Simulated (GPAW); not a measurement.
**Dielectric function and optical constants of InP**

Aim: the dielectric function of InP, and the optical constants that follow from it. The cell comes from an older database entry, whose edges can differ from later determinations, mostly by under a per cent.

Main program and level: GPAW 26.7.0; DFT, PBE, plane-wave PAW (GPAW data sets), scalar-relativistic, RPA, optical limit.

Report form: the programs' logs are mostly left out.

The database entry behind the starting cell differs from later determinations by our own check (0.1 to 0.3 % short, probably kX units), so it need not match the best structure at ambient conditions.

## Step 1: The structure

It takes space group F-43m (No. 216, cubic). Conventional cell: a = 5.861 Å, b = 5.861 Å, c = 5.861 Å, α = 90.00°, β = 90.00°, γ = 90.00°. Nearest to In lie 4 P at 2.54 Å. Nearest to P lie 4 In at 2.54 Å. Farther neighbours are not listed.

As a file:

```cif
data_structure
_symmetry_space_group_name_H-M 'F-43m'
_symmetry_Int_Tables_number 216
_cell_length_a 5.8610
_cell_length_b 5.8610
_cell_length_c 5.8610
_cell_angle_alpha 90.000
_cell_angle_beta 90.000
_cell_angle_gamma 90.000
_cell_volume 201.33
loop_
_atom_site_label
_atom_site_type_symbol
_atom_site_symmetry_multiplicity
_atom_site_Wyckoff_symbol
_atom_site_fract_x
_atom_site_fract_y
_atom_site_fract_z
_atom_site_occupancy
In1 In 4 a 0.00000 0.00000 0.00000 1
P1 P 4 c 0.25000 0.25000 0.25000 1
```

## Step 2: Ground state

First the ground state: is it a metal or has it a gap?

This step: DFT, PBE, plane-wave PAW (GPAW data sets), scalar-relativistic, ground state (GPAW 26.7.0).

The input, gs.py:

```python
from ase import Atoms
from ase.dft.bandgap import bandgap
from gpaw import GPAW, PW, FermiDirac

atoms = Atoms(['In', 'P'],
              cell=[[0.000000000000, 2.930500000000, 2.930500000000],
                    [2.930500000000, 0.000000000000, 2.930500000000],
                    [2.930500000000, 2.930500000000, 0.000000000000]],
              scaled_positions=[[0.000000000000, 0.000000000000, 0.000000000000],
                                [0.750000000000, 0.750000000000, 0.750000000000]],
              pbc=[True, True, True])
atoms.calc = GPAW(mode=PW(500), xc='PBE', kpts={'size': (7, 7, 7), 'gamma': True},
                  occupations=FermiDirac(0.05), maxiter=150, txt='gs.txt')
print('energy (eV)', atoms.get_potential_energy())
print('Fermi level (eV)', atoms.calc.get_fermi_level())
print('valence electrons', atoms.calc.get_number_of_electrons())
print('gap (eV)', bandgap(atoms.calc, output=None)[0])
print('direct gap (eV)', bandgap(atoms.calc, direct=True, output=None)[0])
atoms.calc.write('gs.gpw')
```

Started as:

```bash
$ OMP_NUM_THREADS=1 python gs.py
```

Wall time 8.8 s (1 thread of Arm Neoverse V1, shared host); peak memory 0.14 GiB.

This step gave:

- energy: -8.593 eV
- Fermi energy: 5.303 eV
- gap on the k-mesh: 0.7095 eV
- direct gap on the mesh: 0.7095 eV
- electrons: 18

There is a gap, 0.71 eV on this mesh (points off the mesh can give less), so no carriers' term is needed.

## Step 3: Bands for the response

At the fixed density, many empty bands are solved on the mesh of the response, since the spectrum sums over them.

This step: DFT, PBE, plane-wave PAW (GPAW data sets), scalar-relativistic, bands at fixed density (GPAW 26.7.0).

The input, nscf.py:

```python
from ase.dft.bandgap import bandgap
from gpaw import GPAW, FermiDirac

calc = GPAW('gs.gpw').fixed_density(kpts={'size': (10, 10, 10), 'gamma': True}, nbands=41, convergence={'bands': 35},
                                    occupations=FermiDirac(0.001), txt='nscf.txt')
print('gap (eV)', bandgap(calc, output=None)[0])
print('direct gap (eV)', bandgap(calc, direct=True, output=None)[0])
print('top band over the Fermi level (eV)', min(calc.get_eigenvalues(kpt=k)[34] for k in range(len(calc.get_ibz_k_points()))) - calc.get_fermi_level())
calc.write('full.gpw', mode='all')
```

Started as:

```bash
$ OMP_NUM_THREADS=1 python nscf.py
```

The job ended after 87 s (1 thread; peak memory 0.2 GiB).

## Step 4: Dielectric function, RPA

Transitions between filled and empty bands, summed over the zone, give the optical response, so mesh, band count and broadening shape it.

The induced potential is part of this response.

This step: DFT, PBE, plane-wave PAW (GPAW data sets), scalar-relativistic, RPA, optical limit (GPAW 26.7.0).

The input, df.py:

```python
from gpaw.response.df import DielectricFunction

df = DielectricFunction('full.gpw', frequencies={'type': 'nonlinear', 'domega0': 0.03, 'omega2': 8},
                        ecut=60,
                        eta=0.15,
                        nbands=35,
                        txt='df.txt')
for direction in ['x']:
    df.get_dielectric_function(xc='RPA', direction=direction, filename=f'df_{direction}.csv')
```

Started as:

```bash
$ OMP_NUM_THREADS=1 python df.py
```

Wall time 12 s (1 thread); peak memory 0.29 GiB.

This step gave:

* electronic dielectric constant ε∞, mean over x, y and z (by symmetry where fewer were run): 11.80
* centre of weight of the strongest loss peak in the window: 14.54 eV

The Im ε, E ∥ x has structure finer than the step of the table below, so its rows give means over 0.5 eV, whole bins alone (the curve runs from 0 to 21.9 eV). Peaks (eV: height): 0.72: 4.68, 4.24: 20.1, 5.08: 14.2.

Sum at mesh points, not converged in k; values under the direct gap are tails of Lorentzian lines. The Im ε, E ∥ x by photon energy; means over each step:

```
photon energy (eV)  Im ε, E ∥ x
               0.5         2.14
               1.0         1.89
               1.5         2.95
               2.0         4.31
               2.5         7.95
               3.0         8.32
               3.5         8.34
               4.0         13.6
               4.5         12.4
               5.0         12.1
               5.5         8.14
               6.0         6.30
               6.5         5.39
               7.0         4.09
               7.5         3.26
               8.0         2.58
               8.5         2.12
               9.0         1.84
               9.5         1.59
              10.0         1.27
              10.5         1.11
              11.0        0.893
              11.5        0.747
              12.0        0.589
              12.5        0.570
              13.0        0.524
              13.5        0.482
              14.0        0.412
              14.5        0.335
              15.0        0.340
              15.5        0.314
              16.0        0.317
              16.5        0.388
              17.0        0.375
              17.5        0.378
              18.0        0.312
              18.5        0.318
              19.0        0.319
              19.5        0.317
              20.0        0.301
              20.5        0.248
              21.0        0.249
              21.5        0.235
```

The reflectivity at normal incidence, E ∥ x has structure finer than the step of the table below, so its rows give means over 1 eV, whole bins alone (the curve runs from 0 to 21.9 eV). Peaks (eV: height): 0.6: 32.8, 4.4: 53.7, 5.2: 53.9, 5.9: 51.0, 7.0: 51.0, 9.8: 49.7, 10.6: 48.0.

Sum at mesh points, not converged in k. The reflectivity at normal incidence, E ∥ x by photon energy; means over each step:

photon energy (eV), reflectivity at normal incidence, E ∥ x (%) and a bar:
```
        1       29.4 #################
        2       33.5 ####################
        3       33.9 ####################
        4       42.2 ##########################
        5       45.6 ############################
        6       46.7 #############################
        7       48.1 ##############################
        8       47.3 #############################
        9       44.2 ###########################
       10       44.1 ###########################
       11       44.1 ###########################
       12       40.0 #########################
       13       30.7 ##################
       14       25.6 ###############
       15       14.9 ########
       16        7.9 ###
       17        6.7 ##
       18        6.0 ##
       19        4.6 #
       20        4.4 #
       21        3.4
```

The Im ε, E ∥ x has structure finer than the step of the table below, so its rows give means over 0.5 eV, whole bins alone (the curve runs from 0 to 21.9 eV). Peaks (eV: height): without local fields 0.72: 4.69, 4.20: 24.7, 4.98: 17.1; with local fields 0.72: 4.68, 4.24: 20.1, 5.08: 14.2.

Sum at mesh points, not converged in k; values under the direct gap are tails of Lorentzian lines. Table of Im ε, E ∥ x by photon energy; means over each step:

```
photon energy (eV)  without local fields  with local fields
               0.5                  2.16               2.14
               1.0                  1.92               1.89
               1.5                  3.10               2.95
               2.0                  4.71               4.31
               2.5                  8.60               7.95
               3.0                  9.34               8.32
               3.5                  9.57               8.34
               4.0                  17.8               13.6
               4.5                  14.5               12.4
               5.0                  14.7               12.1
               5.5                  9.60               8.14
               6.0                  7.06               6.30
               6.5                  5.79               5.39
               7.0                  4.05               4.09
               7.5                  3.30               3.26
               8.0                  2.48               2.58
               8.5                  2.02               2.12
               9.0                  1.79               1.84
               9.5                  1.39               1.59
              10.0                  1.19               1.27
              10.5                 0.900               1.11
              11.0                 0.749              0.893
              11.5                 0.632              0.747
              12.0                 0.533              0.589
              12.5                 0.525              0.570
              13.0                 0.415              0.524
              13.5                 0.328              0.482
              14.0                 0.283              0.412
              14.5                 0.238              0.335
              15.0                 0.241              0.340
              15.5                 0.206              0.314
              16.0                 0.247              0.317
              16.5                 0.286              0.388
              17.0                 0.296              0.375
              17.5                 0.235              0.378
              18.0                 0.251              0.312
              18.5                 0.320              0.318
              19.0                 0.323              0.319
              19.5                 0.312              0.317
              20.0                 0.250              0.301
              20.5                 0.191              0.248
              21.0                 0.196              0.249
              21.5                 0.156              0.235
```

Sum at mesh points, not converged in k; values under the direct gap are tails of Lorentzian lines. Loss function −Im 1/ε at q → 0, E ∥ x against energy loss; read off at these points:

energy loss (eV), loss function −Im 1/ε at q → 0, E ∥ x and a bar:
```
     0.00       0.00 
     0.50       0.01 
     1.00       0.01 
     1.50       0.02 
     2.00       0.02 
     2.50       0.06 #
     3.00       0.05 
     3.50       0.07 #
     4.00       0.04 
     4.50       0.09 #
     5.00       0.07 #
     5.50       0.12 #
     6.00       0.13 #
     6.50       0.15 #
     7.00       0.15 ##
     7.50       0.20 ##
     8.00       0.22 ##
     8.50       0.26 ###
     9.00       0.35 ###
     9.50       0.35 ###
    10.00       0.48 #####
    10.50       0.43 ####
    11.00       0.56 #####
    11.50       0.70 #######
    12.00       0.98 ##########
    12.50       1.33 #############
    13.00       1.54 ###############
    13.50       1.84 ##################
    14.00       2.40 ########################
    14.40       3.05 ##############################
    14.50       2.98 #############################
    15.00       2.39 ########################
    15.50       2.12 #####################
    16.00       1.44 ##############
    16.50       1.40 ##############
    17.00       1.40 ##############
    17.50       1.30 #############
    17.72       1.51 ###############
    18.00       1.26 ############
    18.50       1.09 ###########
    19.00       1.04 ##########
    19.50       1.01 ##########
    20.00       1.01 ##########
    20.50       0.88 #########
    21.00       0.73 #######
    21.50       0.80 ########
```

Optical constants at common wavelengths, from n + ik = √ε:

```
wavelength (nm)     n      k  R (%)     1/α
           1550  3.08  0.585   27.4  211 nm
            800  3.59  0.539   32.7  118 nm
            532  3.60  1.175   36.1   36 nm
            450  3.28  1.092   32.7   33 nm
            405  3.34  1.343   35.3   24 nm
            365  3.00  1.476   34.0   20 nm
            193  1.34  2.096   45.7  7.3 nm
```

Below the direct gap, k and the depth come from the tails of the Lorentzian lines, not from transitions.

Rows near the edge hang on the gap, which this functional as a rule makes too small, and phonon-assisted absorption is left out.

## Step 5: What came out

| Property | Result |
| --- | --- |
| electronic dielectric constant ε∞, mean over x, y and z (by symmetry where fewer were run) (RPA) | 11.8 |
| centre of weight of the strongest loss peak in the window, first axis | 14.5 eV |

**Reading.** At this level (PBE, RPA) InP has ε∞ = 11.8 and n = 3.08 at 1550 nm. On the mesh the gap is 0.71 eV and the least direct gap 0.71 eV. Local fields change the static value along x from 12.93 to 11.80 (-9 %). Excitons and phonon-assisted transitions are missing; PBE gaps are as a rule too small, which pulls the onset down and ε∞ up. Spin-orbit coupling is left out although heavy atoms are present. The sum runs over mesh points 0.19 Å⁻¹ apart with no interpolation, so peaks are partly noise of the mesh; over so small a direct gap single mesh points weigh heavily, so ε∞, n and their changes from run to run can be far off.

[Machine, clock and banner lines and Python warnings are left out of the logs.]

[Logs are printed without paths, hosts, clocks, repeated set-up lines and the standing remarks that a program may print on its own settings, such as how far it seeks lower states.]

[Hosts, paths, dates, database ids (printed as entryN), source tags and the programs' standing remarks are cut or masked in the printed files.]
